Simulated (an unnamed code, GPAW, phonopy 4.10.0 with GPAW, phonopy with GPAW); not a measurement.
# CaHg (Pm-3m): zone-centre modes from displaced atoms

Is this structure of CaHg (Pm-3m) stable at the zone centre?

Main program and level: GPAW 26.7.0; DFT LDA, scalar-relativistic, plane waves, GPAW PAW setups (first level).

This is a report of a sequence of runs, with most program output left out.

## Step 1: Starting point

The structure is cubic, space group Pm-3m (No. 221). Conventional cell: a = 3.755 Å, b = 3.755 Å, c = 3.755 Å, α = 90.00°, β = 90.00°, γ = 90.00°. Ca has 8 Hg at 3.25 Å nearest. Hg has 8 Ca at 3.25 Å nearest. Farther neighbours are not listed.

## Step 2: A probe with smearing

A cheap run with smearing and empty bands tells whether the crystal has a gap, which sets the smearing width and the k meshes later on.

This step: DFT LDA, scalar-relativistic, plane waves, PAW (unnamed code).

Contents of input.yaml:

```yaml
crystal:
  lattice:
    - [3.75465468, 0.0, 0.0]
    - [0.0, 3.75465468, 0.0]
    - [0.0, 0.0, 3.75465468]
  atoms:
    - { symbol: Ca, position: [0.0, 0.0, 0.0] }
    - { symbol: Hg, position: [0.5, 0.5, 0.5] }
kpoints:
  mp_grid: { grid: [6, 6, 6] }
hamiltonian:
  xc: lda
scf:
  occupations: { method: gaussian, width: 0.1 }
output:
  forces: true
  stress: true
  eigenvalues: true
```

Launch:

```bash
$ dft run input.yaml --threads 2 --pin off --max-ram 5120MiB --backend cpu --events-out ev --progress --plain --runs-dir out
```

Wall time 0.61 s (2 threads of Arm Neoverse V2, shared host); peak memory 0.28 GiB; 1.1 s of CPU time.

Numbers from this step:

| Item | Value |
| --- | --- |
| pressure | -2.932 GPa |
| volume per atom | 26.47 Å³ |
| gap on the k-mesh | 0 eV |

No gap opens on this mesh, so smearing is kept; the start stands at -2.9 GPa.

## Step 3: The level's own cell, GPAW LDA

A level has its own equilibrium cell, which is sought here. Plane waves don't move with the atoms and converge with the cutoff; the PAW setups add fixed atomic parts.

This step: DFT LDA, scalar-relativistic, plane waves, GPAW PAW setups (GPAW 26.7.0).

Contents of relax.py:

```python
import os
import numpy as np
from ase.io import read, write
from gpaw import GPAW, PW, FermiDirac
from ase.constraints import FixSymmetry
from ase.optimize import BFGS
from ase.filters import FrechetCellFilter

def calculator(label):
    return GPAW(mode=PW(400), xc='LDA', kpts={'size': (10, 10, 10), 'gamma': True}, occupations=FermiDirac(0.1),
                convergence={'forces': 1e-4, 'density': 1e-7}, maxiter=200, txt=label + '.txt')

atoms = read('POSCAR')
atoms.set_constraint(FixSymmetry(atoms, symprec=1e-3))
atoms.calc = calculator('relax')
opt = BFGS(FrechetCellFilter(atoms), trajectory='relax.traj')
if not opt.run(fmax=0.002, steps=80):
    raise RuntimeError('relaxation not converged')
print('cell', atoms.cell.cellpar().round(4), 'volume per atom', round(atoms.get_volume() / len(atoms), 4))
```

Contents of POSCAR:

```
Ca Hg
 1.0000000000000000
     3.7546546799999998    0.0000000000000000    0.0000000000000000
     0.0000000000000000    3.7546546799999998    0.0000000000000000
     0.0000000000000000    0.0000000000000000    3.7546546799999998
 Ca  Hg 
   1   1
Direct
  0.0000000000000000  0.0000000000000000  0.0000000000000000
  0.5000000000000000  0.5000000000000000  0.5000000000000000
```

Launch:

```bash
$ mpirun -n 2 gpaw python relax.py
```

Step by step:

| step | energy less that of the first step (eV) | volume (Å³) |
| --- | --- | --- |
| 1 | 0.0000 | 52.93 |
| 2 | -0.0128 | 52.09 |
| 3 | -0.0103 | 46.94 |
| 4 | -0.0233 | 47.79 |
| 5 | -0.0220 | 47.70 |

| conventional cell, symmetrised | before | after | change |
| --- | --- | --- | --- |
| a (Å) | 3.755 | 3.627 | -3.4 % |
| b (Å) | 3.755 | 3.627 | -3.4 % |
| c (Å) | 3.755 | 3.627 | -3.4 % |
| volume (Å³/atom) | 26.47 | 23.85 | -9.9 % |

The relaxed structure:

```xyz
2
Lattice="3.6268 0.0000 0.0000 0.0000 3.6268 0.0000 0.0000 0.0000 3.6268" Properties=species:S:1:pos:R:3 pbc="T T T"
Ca    0.0000    0.0000    0.0000
Hg    1.8134    1.8134    1.8134
```

Numbers from this step:

```
volume per atom : 23.85 Å³
```

The free energy falls by 11.0 meV an atom, and the optimiser's largest gradient, the cell's included, ends at 0.001 eV/Å.

## Step 4: Forces on displaced atoms, GPAW LDA (own cell)

At the zone centre all cells move alike, so single atoms of the unit cell are moved, by 0.03 Å along the few directions that symmetry leaves unlike.

Contents of forces.py:

```python
import os
import numpy as np
from ase.io import read, write
from gpaw import GPAW, PW, FermiDirac
from glob import glob
from ase.parallel import parprint, world

def calculator(label):
    return GPAW(mode=PW(400), xc='LDA', kpts={'size': (10, 10, 10), 'gamma': True}, occupations=FermiDirac(0.1),
                convergence={'forces': 1e-4, 'density': 1e-7}, maxiter=200, txt=label + '.txt')

forces = []
for name in sorted(glob('POSCAR-*')):
    atoms = read(name, format='vasp')
    atoms.calc = calculator(name.replace('POSCAR', 'disp'))
    forces.append(atoms.get_forces())
    parprint(name, 'energy', round(atoms.get_potential_energy(), 6), 'eV  largest force', round(float(abs(forces[-1]).max()), 5), 'eV/A', flush=True)
if world.rank == 0:
    np.save('forces.npy', np.array(forces))
```

Contents of POSCAR:

```
Ca Hg
 1.0000000000000000
     3.6267770999999991    0.0000000000000000    0.0000000000000000
     0.0000000000000000    3.6267770999999991    0.0000000000000000
     0.0000000000000000    0.0000000000000000    3.6267770999999991
 Ca  Hg 
   1   1
Direct
  0.0000000000000000  0.0000000000000000  0.0000000000000000
  0.5000000000000000  0.5000000000000000  0.5000000000000000
```

Contents of displace.py:

```python
import phonopy
from phonopy.interface.calculator import read_crystal_structure, write_supercells_with_displacements

cell, info = read_crystal_structure('POSCAR', interface_mode='vasp')
ph = phonopy.Phonopy(cell, supercell_matrix=[1, 1, 1], primitive_matrix='P')
ph.generate_displacements(distance=0.03)
write_supercells_with_displacements('vasp', ph.supercell, ph.supercells_with_displacements)
ph.save('phonopy_disp.yaml')
print(len(ph.supercells_with_displacements), 'displaced supercells of', len(ph.supercell), 'atoms')
```

Launch:

```bash
$ python displace.py
$ mpirun -n 2 gpaw python forces.py
```

The largest force component is 0.084 eV/Å.

## Step 5: Force constants by phonopy, GPAW LDA (own cell)

Forces over shifts give the constants, symmetry fills in the rest, and the drift of the forces is removed so that the acoustic modes vanish at Γ.

Contents of phonons.py:

```python
import numpy as np
import phonopy

ph = phonopy.load('phonopy_disp.yaml', produce_fc=False, is_nac=False)
f = np.load('forces.npy')
ph.forces = f - f.mean(axis=1, keepdims=True)
ph.produce_force_constants()
ph.symmetrize_force_constants()
ph.run_qpoints([[0, 0, 0]])
print('THz', np.round(ph.qpoints.frequencies[0], 3))
ph.set_irreps([0, 0, 0], degeneracy_tolerance=0.05)
ph.show_irreps()
```

Launch:

```bash
$ python phonons.py
```

Numbers from this step:

- highest optical zone-centre mode (no LO-TO term): 151.0 cm⁻¹
- lowest optical zone-centre mode: 151.0 cm⁻¹

No LO-TO term; unit eigenvectors of the mass-weighted matrix. Modes at Γ, with each element's share of the kinetic energy:

| mode | frequency (cm⁻¹) | symmetry | Ca % | Hg % |
| --- | --- | --- | --- | --- |
| 1 | 0.0 | T1u | 17 | 83 |
| 2 | 0.0 | T1u | 17 | 83 |
| 3 | 0.0 | T1u | 17 | 83 |
| 4 | 151.0 | T1u | 83 | 17 |
| 5 | 151.0 | T1u | 83 | 17 |
| 6 | 151.0 | T1u | 83 | 17 |

Displacements in mode 4 (151.0 cm⁻¹), the largest set to 1:
```
Ca1  0.00  0.00  1.00
Hg2  0.00  0.00 -0.20
```

The lowest optical mode at Γ lies at 151 cm⁻¹.

## Step 6: Results

```json
{"space group after relaxation": "Pm-3m", "highest optical zone-centre mode (no LO-TO term) (first level)": "151.0 cm⁻¹"}
```

**Reading.** With GPAW LDA the optical modes of CaHg at the zone centre lie at 151 cm⁻¹, so it is stable at Γ. Run on this crystal but set aside and not shown: SIESTA LDA SZP (a grid too coarse for forces; it missed the first level by 19 % in the root mean square); CP2K LDA DZVP-MOLOPT-SR-GTH (Gaussian sets with semicore s-block shells gave wrong forces in tests; it missed the first level by 0.27 % in the root mean square). These are harmonic frequencies at zero temperature: anharmonic shifts and linewidths and thermal expansion are left out. Spin-orbit coupling is left out, which can matter for the heavy elements here. In a metal the frequencies hang on the k mesh and the smearing, most of all near Kohn anomalies. The structure comes from a database and need not be the phase that is stable at ambient conditions. The electrons are smeared by 0.1 eV in the forces, which acts like an electron temperature; in a metal or semimetal, modes can move by several per cent with it and with the k mesh.

[Host names and launcher messages were left out of these logs when they were recorded.]

[Logs are printed without paths, hosts, clocks, repeated set-up lines and the standing remarks that a program may print on its own settings, such as how far it seeks lower states.]

[Hosts, paths, dates, database ids (printed as entryN), source tags and the programs' standing remarks are cut or masked in the printed files.]
